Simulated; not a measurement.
# Heat capacity, zero-point energy and entropy of ScGa₃ from moments of its phonon spectrum

Anyone working out phase equilibria in the scandium–gallium system needs the vibrational energy and entropy of cubic ScGa₃, and it is convenient to carry one characteristic temperature instead of a whole phonon spectrum. The cell holds four atoms, so nine of the twelve phonon branches are optical, and scandium is about a third lighter than gallium. Nothing guarantees that such a spectrum resembles Debye's. How much is lost by pretending that it does, for the heat capacity at 100 K, the zero-point energy and the entropy at 350 K?

| quantity | symbol | value | unit | origin |
| --- | --- | --- | --- | --- |
| Debye temperature that reproduces the mean square frequency of the computed spectrum | $\Theta_2$ | 302.0 | K | computed [1] |
| geometric mean frequency of the spectrum | $\tilde\nu_{\log}$ | 142.6 | cm⁻¹ | computed [1] |
| temperature for the heat capacity | $T$ | 100 | K | chosen condition |
| temperature for the entropy | $T'$ | 350 | K | chosen condition |
| arithmetic mean frequency of the spectrum | $\langle\tilde\nu\rangle$ | 152.9 | cm⁻¹ | computed [1] |
| highest frequency of the spectrum | $\tilde\nu_{\max}$ | 257.8 | cm⁻¹ | computed [1] |

[1] Computed: unnamed code, DFT PBEsol, scalar-relativistic, plane waves, PAW; PAW set soft_1.

Constants: $R$ = 8.3145 J/(mol K); $k_B$ = 8.6173×10⁻⁵ eV/K; $hc/k_B$ = 1.4388 K per cm⁻¹.

All molar values below are for a mole of atoms; a mole of ScGa₃ has four times as much.

## A student's solution: the Einstein heat capacity at 100 K

*This solution contains a mistake.*

The Debye temperature sets the frequency scale of the crystal. At 100 K,

$$x_D=\frac{\Theta_2}{T}=\frac{302.0\ \text{K}}{100\ \text{K}}=3.020 .$$

In the Einstein model all atoms vibrate at one frequency, so I give them this one, $x_E=3.020$. Then

$$C_E=3R\,\frac{x_E^2e^{x_E}}{(e^{x_E}-1)^2}
=3\times8.3145\times\frac{3.020^2\,e^{3.020}}{(e^{3.020}-1)^2}
=12.27\ \text{J/(mol K)} .$$

About half of the classical heat capacity is frozen out.

## A tutor's comment: the top of the spectrum is not its typical frequency

The Einstein formula is right, but the frequency put into it is not. $\Theta_2$ marks the upper edge of a Debye spectrum, and nearly all modes of that spectrum lie lower. The student has moved every mode to the edge.

The slip shows at high temperature. A harmonic mode has

$$\frac{C}{k_B}=\frac{x^2e^x}{(e^x-1)^2}=1-\frac{x^2}{12}+\dots,\qquad x=\frac{\hbar\omega}{k_BT},$$

so the first quantum correction depends only on $\langle\omega^2\rangle$. For a Debye spectrum, $g\propto\omega^2$ up to $\omega_D$, the average is $\langle\omega^2\rangle=\tfrac35\omega_D^2$, and the heat capacity begins as $1-x_D^2/20$. Einstein's begins as $1-x_E^2/12$. Two models with the same mean square frequency must agree here, which requires

$$x_E=\sqrt{\tfrac35}\,x_D .$$

With $x_E=x_D$ the first correction is too large by a factor of 5/3.

## Heat capacity with the second moment kept

The Debye model replaces the true distribution of all modes, optical ones included, by $g(\omega)=9\omega^2/\omega_D^3$ for each atom. Summing the mode heat capacity over it gives

$$C_D=\frac{9R}{x_D^3}\,I,\qquad I=\int_0^{x_D}\frac{t^4e^t}{(e^t-1)^2}\,dt .$$

The integral is done by Simpson's rule with eight intervals of width $3.020/8$.

Integrand t⁴eᵗ/(eᵗ − 1)² at 9 even points from 0 to the upper limit (arithmetic):

| t | integrand | Simpson weight |
| --- | --- | --- |
| 0 | 0 | 1 |
| 0.3775 | 0.1408 | 4 |
| 0.7550 | 0.5437 | 2 |
| 1.133 | 1.154 | 4 |
| 1.510 | 1.892 | 2 |
| 1.887 | 2.670 | 4 |
| 2.265 | 3.403 | 2 |
| 2.643 | 4.023 | 4 |
| 3.020 | 4.487 | 1 |

Each integrand is multiplied by its weight, and the sum is multiplied by a third of the interval width. This gives $I=6.054$; the rounding of the table entries can shift the last figure by one. Hence

$$C_D=\frac{9\times8.3145\times6.054}{3.020^3}=16.45\ \text{J/(mol K)} .$$

For the Einstein model,

$$x_E=\sqrt{0.6}\times3.020=2.339,\qquad e^{x_E}=10.37,\qquad (e^{x_E}-1)^2=87.81,$$

$$C_E=\frac{3\times8.3145\times2.339^2\times10.37}{87.81}=16.12\ \text{J/(mol K)} .$$

## Zero-point energy and the mean frequency

Each atom contributes three modes, each with energy $\tfrac12\hbar\omega$ at rest. The Debye shape has $\langle\omega\rangle=\tfrac34\omega_D$, so

$$Z=\tfrac32\hbar\langle\omega\rangle=\tfrac98k_B\Theta_2
=\tfrac98\times8.6173\times10^{-5}\times302.0\times10^3=29.28\ \text{meV},$$

where the factor $10^3$ turns eV into meV.

The assumed shape can be checked against the computed spectrum. The Debye cut-off is

$$\tilde\nu_D=\frac{302.0}{1.4388}=209.9\ \text{cm}^{-1},$$

while the computed frequencies reach 257.8 cm⁻¹. Their mean, divided by this cut-off, is $152.9/209.9=0.728$ instead of 0.75. A lower mean at the same mean square implies a larger variance: the spectrum of ScGa₃ is broader than Debye's.

## Entropy and the geometric mean

The entropy of a mode, expanded for small $x$, is $k_B[1-\ln x+x^2/24-x^4/960+\dots]$. Averaging over any spectrum and stopping after the square gives

$$S=3R\left[1+\ln\frac{k_BT'}{\hbar\omega_{\log}}+\frac{\langle x^2\rangle}{24}\right],
\qquad \langle x^2\rangle=\frac35\left(\frac{\Theta_2}{T'}\right)^2 .$$

At 350 K, $\langle x^2\rangle=0.6\times(302.0/350)^2=0.4467$, and the last term is 0.01861. The omitted term is only a few times $10^{-4}$. Thus

$$S=3\times8.3145\left[1+\ln\frac{350}{1.4388\times142.6}+0.01861\right]=38.73\ \text{J/(mol K)} .$$

This formula uses two moments, so it is not a one-parameter model. For a Debye spectrum $\langle\ln\omega\rangle=\ln\omega_D-\tfrac13$, and the Debye temperature that matches the geometric mean is

$$\Theta_0=e^{1/3}\times1.4388\times142.6=286.3\ \text{K} .$$

It lies about 5 % below $\Theta_2$. For a true Debye spectrum the two would coincide.

## What the shape of the spectrum costs

The references are sums over the full harmonic spectrum, computed with the PBEsol functional at fixed volume. The moments come from the same spectrum, so the comparison tests its assumed shape and not the functional.

The runs behind the computed values (settings):

| task | program | k mesh | q mesh or supercell | cutoff | occupations | volume an atom (Å³) | gap on the mesh (eV) |
| --- | --- | --- | --- | --- | --- | --- | --- |
| phonons by linear response | unnamed code | 9×9×9 | 3×3×3 | 420 eV | methfessel-paxton 0.2 eV | 16.638 | none |

| quantity | this estimate | held against | unit | estimate less reference |
| --- | --- | --- | --- | --- |
| Debye heat capacity at 100 K, against the sum over the full harmonic spectrum | 16.45 | 16.87 (a) | J/(mol K) | −0.42 (−2.5 %) |
| Einstein heat capacity at 100 K, against the sum over the full harmonic spectrum | 16.12 | 16.87 (a) | J/(mol K) | −0.75 (−4.4 %) |
| zero-point energy an atom, against the sum over the full harmonic spectrum | 29.28 | 28.44 (a) | meV | +0.84 (+3.0 %) |
| entropy at 350 K, against the sum over the full harmonic spectrum | 38.73 | 38.72 (a) | J/(mol K) | +0.010 (+0.0 %) |

(a) Full calculation, as in [1].

The zero-point miss is accounted for by the numbers above: the Debye shape puts the mean frequency 3 % too high, and the energy is proportional to it.

The two heat capacities err on the low side, and the reason can be argued from the width of the spectrum. Plotted against $x^2$, the heat capacity of a mode is a convex curve, because it is the square of a product of factors $1/(1+x^2/4\pi^2n^2)$, with $n=1,2,3,\dots$, whose logarithms are all convex in $x^2$. Spreading the modes at fixed $\langle x^2\rangle$ therefore raises the average. The Einstein model has no spread and gives the lowest value possible for this second moment. Debye's spectrum has some spread. In the full calculation a quarter of the modes form a separate group at the top, above a gap, so the spread in $x^2$ is larger still, and the three results follow in that order.

The entropy agrees to about 0.01 J/(mol K), the size of the omitted term, but its inputs nearly contain the answer: the series is valid for any spectrum, and both moments were taken from the reference spectrum. A real one-parameter estimate would use the Debye model with $\Theta_2$ alone. Since $dS=-3R\,d\Theta/\Theta$ at high temperature, the 5 % excess of $\Theta_2$ over $\Theta_0$ would make the entropy too low by roughly 1.3 J/(mol K), or about 3 %.

For ScGa₃, then, a single Debye temperature fitted to the second moment gives the zero-point energy, the heat capacity at 100 K and the entropy at 350 K to about 3 %, and the Einstein model is somewhat worse for the heat capacity. That error size does not hold at lower temperatures. Against the full harmonic sum, the percentage by which the Debye heat capacity falls short is several times larger at half of 100 K than at 100 K, and Einstein's falls short by more still. The entropy from $\Theta_2$ alone suffers earlier: at 100 K its percentage error is already clearly larger than at 350 K. The high modes weigh most in the second moment, but they are the first to freeze out on cooling. At a few kelvin the sound velocities, not the second moment, fix the $T^3$ law, and Einstein's heat capacity vanishes exponentially. A measured $C_P$ also includes thermal expansion, anharmonicity and, in this metal, the conduction electrons.

## A neighbouring quantity: the heat missing from Dulong and Petit's law

The same mode law gives the heat needed to warm the crystal from absolute zero. At high temperature the total energy of a harmonic mode, zero-point part included, approaches $k_BT$ with no constant left over. The area between the classical heat capacity and the actual curve, taken over all temperatures, is therefore the zero-point energy. Calorimetry from low temperature upwards, with the electronic and anharmonic parts removed, would test the mean frequency of the real crystal, and with it the computed spectrum itself.

Wall times in the study that this comes from, which may hold more runs than are used here (PBEsol, ScGa3, 4 atoms, cutoff 420 eV), all on 1 × NVIDIA GB200 (shared by up to 2 runs) with 16 threads of Arm Neoverse V2, shared host:

| run | k-mesh | q-mesh | dense mesh | wall time |
| --- | --- | --- | --- | --- |
| cell relaxation | 8×8×8 | – | – | 3 s |
| DFPT phonons and electron-phonon coupling | 9×9×9 | 3×3×3 | 12×12×12 | 32 s |

[Starting structures of one or more of these runs were taken from the Crystallography Open Database.]
